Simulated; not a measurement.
# Monolayer GaS, strain +1 %: surface electronic structure, part 3 of 3

Wanted: the bands by layer, the work function or ionisation potential, and valence spectra of monolayer GaS, strain +1 %.

DFT, PBEsol, plane-wave PAW, scalar-relativistic; PAW set soft_1.

So far, gap on the k-mesh (eV): step 2 (the crystal that the slab is cut from) 1.46.

## (4) Layer-resolved bands, DOS and potential (continued)

Maxima picked by a test of local sharpness, so broad peaks and shoulders can be missing; peaks within 0.45 eV of a curve's cut are left out. Valence peaks, by row, the first 40 of 47 rows:

```
photon energy (eV)  binding energy (eV)  height (% of the maximum within 13 eV)  main shell  its share (%)
              21.2                6.739                                   18.66        S 3p          94.31
              21.2                5.939                                   35.53        S 3p          85.27
              21.2                5.239                                   12.77        S 3p          92.49
              21.2                4.639                                   10.84        S 3p          92.99
              21.2                3.389                                   64.72        S 3p          87.45
              21.2                2.239                                     100        S 3p           93.7
              21.2                1.939                                   99.05        S 3p          95.02
              21.2              0.08888                                    31.7        S 3p          92.66
              40.8                14.14                                    1544       Ga 3d           99.3
              40.8                11.74                                     100        S 3s          69.11
              40.8                6.739                                   25.44        S 3p          54.02
              40.8                5.939                                   46.13        S 3p           51.3
              40.8                5.239                                   14.56        S 3p          63.37
              40.8                4.689                                   12.36        S 3p          63.81
              40.8                3.389                                   56.03        S 3p           78.9
              40.8                2.239                                    80.7        S 3p           90.7
              40.8                1.939                                   80.31        S 3p          91.55
              40.8              0.08888                                   25.96        S 3p           88.4
              1487                14.14                                    1431       Ga 3d          99.27
              1487                12.89                                   58.19       Ga 3d          50.06
              1487                11.74                                     100        S 3s          68.65
              1487                6.739                                   26.55       Ga 4s          65.06
              1487                5.939                                   44.07       Ga 4s          46.35
              1487                4.689                                   9.397        S 3p          33.28
              1487                3.389                                   33.91        S 3p           51.7
              1487                2.239                                   39.14        S 3p          74.17
              1487                1.939                                   37.94        S 3p          76.84
              1487                1.289                                   23.77        S 3p          61.74
              1487              0.08888                                   14.01        S 3p          64.94
              5415                14.14                                   321.9       Ga 3d          95.99
              5415                11.74                                     100        S 3s          85.86
              5415                6.739                                   40.48       Ga 4s          85.88
              5415                5.939                                    60.1       Ga 4s           68.4
              5415                4.689                                   10.63       Ga 4s          58.36
              5415                3.389                                   27.39       Ga 4s          32.17
              5415                2.289                                   22.18        S 3p          50.71
              5415                1.239                                   16.73       Ga 4s          33.92
              5415               0.1389                                   10.45       Ga 4s          46.26
              9252                14.19                                   158.1       Ga 3d          89.56
              9252                11.74                                     100        S 3s          88.04
```

The planar mean, electrostatic potential oscillates, so the rows of the table below give means over windows of 0.5 Å about each position, cut where the curve ends. Its maxima inside the range that stand out by 2 % of the span (Å: eV): 8.73: 2.10, 9.90: 2.79, 10.92: 2.10. Its minima: 7.86: -7.71, 9.17: 0.359, 10.48: 0.359, 11.79: -7.71.

From the valence-band maximum. Planar mean, electrostatic potential against z; means over each step:

```
z (Å)  planar mean, electrostatic potential (eV)
  0.0                                       6.17
  0.5                                       6.17
  1.0                                       6.17
  1.5                                       6.17
  2.0                                       6.17
  2.5                                       6.17
  3.0                                       6.17
  3.5                                       6.17
  4.0                                       6.17
  4.5                                       6.17
  5.0                                       6.15
  5.5                                       6.09
  6.0                                       5.80
  6.5                                       4.35
  7.0                                     -0.903
  7.5                                      -6.15
  8.0                                      -5.91
  8.5                                      0.655
  9.0                                       1.08
  9.5                                       1.57
 10.0                                       2.19
 10.5                                      0.763
 11.0                                       1.53
 11.5                                      -4.01
 12.0                                      -6.90
 12.5                                      -2.88
 13.0                                       3.26
 13.5                                       5.58
 14.0                                       6.04
 14.5                                       6.14
 15.0                                       6.16
 15.5                                       6.17
 16.0                                       6.17
 16.5                                       6.17
 17.0                                       6.17
 17.5                                       6.17
 18.0                                       6.17
 18.5                                       6.17
 19.0                                       6.17
 19.5                                       6.17
```

The intensity has structure finer than the step of the table below, so its rows give means over 0.5 eV, whole bins alone (the curve runs from -16.4 to 1.44 eV). Peaks (eV: height): S K-beta -5.86: 27.5, -2.06: 99.9; S K-beta, E along x -5.86: 34.8, -2.26: 85.4; S K-beta, E along y -5.86: 34.8, -2.26: 85.4; S K-beta, E along z -1.96: 137; S L2,3 -14.46: 36.0, -11.66: 98.1, -5.96: 13.9.

Shapes are the site's partial DOS without matrix elements, which overweights lines from ligand s bands. Intensity against emission energy less the core level's binding energy, zero at the valence-band maximum; means over each step; 7 of 10 lines; values in % of the unpolarised maximum:

```
emission energy less the core level's binding energy (eV)  S K-beta  S K-beta, E along x  S K-beta, E along y  S K-beta, E along z  S L2,3  Ga K-beta valence  Ga K-beta valence, E along x
                                                    -16.0     0.265                0.261                0.261                0.275   0.120               5.85                          6.33
                                                    -15.5     0.349                0.332                0.332                0.381   0.214               8.08                          8.85
                                                    -15.0     0.606                0.527                0.527                0.763    1.20               11.7                          12.9
                                                    -14.5      1.48                 1.31                 1.31                 1.83    23.8               16.1                          17.6
                                                    -14.0      1.69                 1.78                 1.78                 1.52    6.23               19.8                          21.4
                                                    -13.5     0.992                0.999                0.999                0.977    6.50               25.2                          26.8
                                                    -13.0      1.09                 1.11                 1.11                 1.07    24.8               34.2                          36.8
                                                    -12.5      1.34                 1.45                 1.45                 1.13    38.6               43.6                          49.2
                                                    -12.0      1.37                 1.49                 1.49                 1.13    69.7               47.8                          56.8
                                                    -11.5      1.01                 1.06                 1.06                0.907    61.1               41.4                          50.6
                                                    -11.0     0.732                0.778                0.778                0.641    2.85               28.8                          34.9
                                                    -10.5     0.727                0.786                0.786                0.609   0.505               19.2                          22.4
                                                    -10.0     0.818                0.899                0.899                0.657   0.258               14.1                          15.5
                                                     -9.5     0.975                 1.09                 1.09                0.743   0.163               11.7                          12.0
                                                     -9.0      1.22                 1.40                 1.40                0.867   0.118               11.0                          10.5
                                                     -8.5      1.63                 1.92                 1.92                 1.04  0.0951               11.5                          10.1
                                                     -8.0      2.43                 2.99                 2.99                 1.32  0.0881               13.5                          10.9
                                                     -7.5      4.72                 6.18                 6.18                 1.80   0.111               17.4                          13.1
                                                     -7.0      12.5                 17.2                 17.2                 3.01   0.998               24.2                          16.6
                                                     -6.5      19.2                 25.6                 25.6                 6.44    4.07               33.5                          20.4
                                                     -6.0      25.7                 32.5                 32.5                 12.1    10.3               41.5                          23.9
                                                     -5.5      21.3                 27.8                 27.8                 8.24    2.86               42.8                          27.6
                                                     -5.0      16.1                 20.5                 20.5                 7.07    1.87               43.6                          34.1
                                                     -4.5      18.1                 21.9                 21.9                 10.6    2.05               51.8                          47.0
                                                     -4.0      30.1                 33.7                 33.7                 22.9    2.38               68.9                          66.3
                                                     -3.5      53.1                 52.3                 52.3                 54.6    4.89               88.0                          85.6
                                                     -3.0      62.3                 60.9                 60.9                 65.2    2.60               98.1                          96.9
                                                     -2.5      83.6                 77.7                 77.7                 95.5    2.32               99.4                          99.7
                                                     -2.0      97.3                 80.2                 80.2                  131    2.74               94.6                          91.0
                                                     -1.5      73.2                 64.9                 64.9                 89.9    1.52               85.9                          71.5
                                                     -1.0      45.8                 40.9                 40.9                 55.8   0.859               74.0                          49.9
                                                     -0.5      31.2                 18.3                 18.3                 57.1   0.514               58.3                          32.9
                                                      0.0      24.4                 9.50                 9.50                 54.3   0.165               42.3                          21.8
                                                      0.5      9.92                 4.73                 4.73                 20.3  0.0231               28.5                          15.1
                                                      1.0      4.58                 2.86                 2.86                 8.02  0.0156               19.1                          11.0
```

Window up to 5.9 eV. Shell moments, by row:

```
element  shell  occupied states an atom  centre of occupied part (eV)  rms width of occupied part (eV)  centre up to the window's top (eV)  rms width up to the window's top (eV)
      S     3s                     1.62                        -11.25                            2.997                               -9.11                                  6.022
      S     3p                    4.455                        -2.856                            2.022                               -1.53                                  3.325
     Ga     4s                    1.111                        -6.384                            3.357                              -2.533                                  5.614
     Ga     4p                    1.756                        -5.072                             4.31                              0.2206                                  5.711
     Ga     3d                    9.991                        -14.08                           0.7172                              -14.07                                 0.8313
```

Recipe: projected DOS times atomic cross section and asymmetry factor (unpolarised light, 54.7° from the beam), occupied states only, Fermi edge at 77 K, a Lorentzian width of 0.2 eV growing by 0 eV per eV of binding energy, and a resolution of 0.1 eV. Each atom is damped by exp[−depth/(λ cos θ)], θ = 45° from the normal, λ from the universal curve. Curves are cut 10 eV under the photon energy, above any shell that the free atom's threshold puts out of reach, or at the lower edge of the window: 10.6 eV at 21.2 eV, 16.4 eV at 40.8 eV, 16.4 eV at 1486.7 eV, 16.4 eV at 5414.7 eV and 16.4 eV at 9251.7 eV. Matrix elements of the solid and inelastic losses aren't modelled, nor non-dipole terms, which matter above 3 keV.

Share of each shell in the spectrum's area (%), by photon energy:

```
shell  21.2 eV  40.8 eV  1486.7 eV  5414.7 eV  9251.7 eV
 S 3s      0.0      7.7        8.7       27.5       35.8
 S 3p     91.1     13.8        6.2        6.2        4.9
Ga 4s      0.2      1.4        3.5       17.7       28.5
Ga 4p      8.8      1.2        2.0        4.5        4.8
Ga 3d      0.0     75.9       79.7       44.0       26.1
```

Cross sections used, in Mb an electron:

```
shell  21.2 eV  40.8 eV  1486.7 eV  5414.7 eV  9251.7 eV
 S 3s        -     0.21     9.8e-4     4.3e-5     1.0e-5
 S 3p      1.1     0.14     2.5e-4     3.5e-6     5.0e-7
Ga 4s   0.0091    0.067     5.8e-4     4.1e-5     1.2e-5
Ga 4p     0.35    0.035     2.1e-4     6.6e-6     1.3e-6
Ga 3d        -     0.40     0.0015     1.1e-5     1.2e-6
```

Regions along c: top from 11.0 to 16.1 Å, middle from 8.7 to 10.9 Å. The top region's edge passes close to a layer, so the weights are only a guide.

States with weight above 0.08 nearest the zero at K of the zone, within the window kept, -6.8 to 5.5 eV (levels that the program groups as degenerate share a row):

```
E (eV)  weight, total  weight, top  weight, middle
 -6.78           1.00         0.34            0.31
 -5.86           1.00         0.45            0.09
 -4.32           1.00         0.42            0.16
 -3.90           1.00         0.46            0.08
 -2.30           1.00         0.38            0.24
 -1.62           1.00         0.44            0.11
 -1.45           1.00         0.22            0.56
  2.65           1.00         0.21            0.56
  3.88           1.00         0.35            0.29
  4.96           1.00         0.21            0.58
```

States with weight above 0.08 nearest the zero at Γ of the zone, within the window kept, -6.8 to 5.5 eV (levels that the program groups as degenerate share a row):

```
E (eV)  weight, total  weight, top  weight, middle
 -6.08           1.00         0.20            0.59
 -3.27           1.00         0.41            0.18
 -1.05           2.00         0.94            0.11
 -0.94           2.00         0.96            0.07
 -0.12           1.00         0.37            0.26
  2.29           1.00         0.43            0.12
  3.29           1.00         0.44            0.12
  5.06           2.00         0.63            0.72
```

States with weight above 0.08 nearest the zero at M of the zone, within the window kept, -6.8 to 5.5 eV (levels that the program groups as degenerate share a row):

```
E (eV)  weight, total  weight, top  weight, middle
 -6.10           1.00         0.45            0.09
 -3.15           1.00         0.31            0.38
 -2.35           1.00         0.45            0.10
 -2.11           1.00         0.47            0.06
 -1.87           1.00         0.43            0.13
 -1.28           1.00         0.27            0.45
  2.31           1.00         0.31            0.36
  2.62           1.00         0.41            0.16
  4.53           1.00         0.36            0.26
  4.75           1.00         0.35            0.30
```

The largest force component on a free atom is 0.047 eV/Å, a little over the usual target of 0.03 eV/Å.

## (5) Outcome

| Item | Value |
| --- | --- |
| ionisation potential | 6.17 eV |
| electron affinity (Kohn–Sham) | 3.88 eV |

The valence top of monolayer GaS, strain +1 % lies 6.17 eV below the vacuum and the lowest empty level 3.88 eV. The gap on the path is indirect, from a point between K and Γ to Γ. The scalar-relativistic gap is 0.82 eV wider than in the crystal as given, the usual direction, since the bands that disperse along the stacking narrow in few sheets; relaxation of the sheet may add to it. At 21.2 eV the valence spectrum has its highest listed peaks within 10.2 eV at 0.1 eV (S 3p), 1.9 eV (S 3p), 2.2 eV (S 3p), 3.4 eV (S 3p) and 5.9 eV (S 3p). At 1486.7 eV the valence spectrum has its highest listed peaks within 13 eV at 1.9 eV (S 3p), 2.2 eV (S 3p), 5.9 eV (mixed, Ga 4s leading), 11.7 eV (S 3s) and 12.9 eV (Ga 3d), and the deeper Ga 3d line at 14.1 eV is higher still (without the spin–orbit splitting that a measurement shows). The shell named is the one with most of the intensity, cross sections included, not always the one with most states there. In the main run, from 1486.7 eV towards hard X-rays the S 3s share grows by 27 points, as its cross section falls more slowly with photon energy than those of the shells it gains on. The strain counts from the parent's lattice, not from this functional's own. Semilocal functionals put filled localised shells such as Ga 3d too near the top of the filled states. The affinity uses the Kohn–Sham gap, which is too small, so the true affinity is lower and the true ionisation potential usually higher.

Wall times of the underlying runs (GaS, cutoff 420 eV), all on 4 threads of Arm Neoverse V2, shared host:

| run | level | atoms | k-mesh | dense mesh | wall time |
| --- | --- | --- | --- | --- | --- |
| SCF and DOS | PBEsol | 8 | 12×12×2 | 12×12×4 | 12 s |
| relaxation of atoms | PBEsol+D3(BJ) | 4 | 6×6×1 | – | 3.1 s |
| SCF, states at listed k-points and DOS | PBEsol | 4 | 12×12×1 | – | 9.8 s |

[Logs are printed without paths, hosts, clocks, repeated set-up lines and the standing remarks that a program may print on its own settings, such as how far it seeks lower states.]

[Hosts, paths, dates, database ids (printed as entryN), source tags and the programs' standing remarks are cut or masked in the printed files.]

[Maps of the electrostatic potential energy from the program leave out the sawtooth potential of an applied field or a dipole correction, so their vacuum need not be flat; work functions include it.]
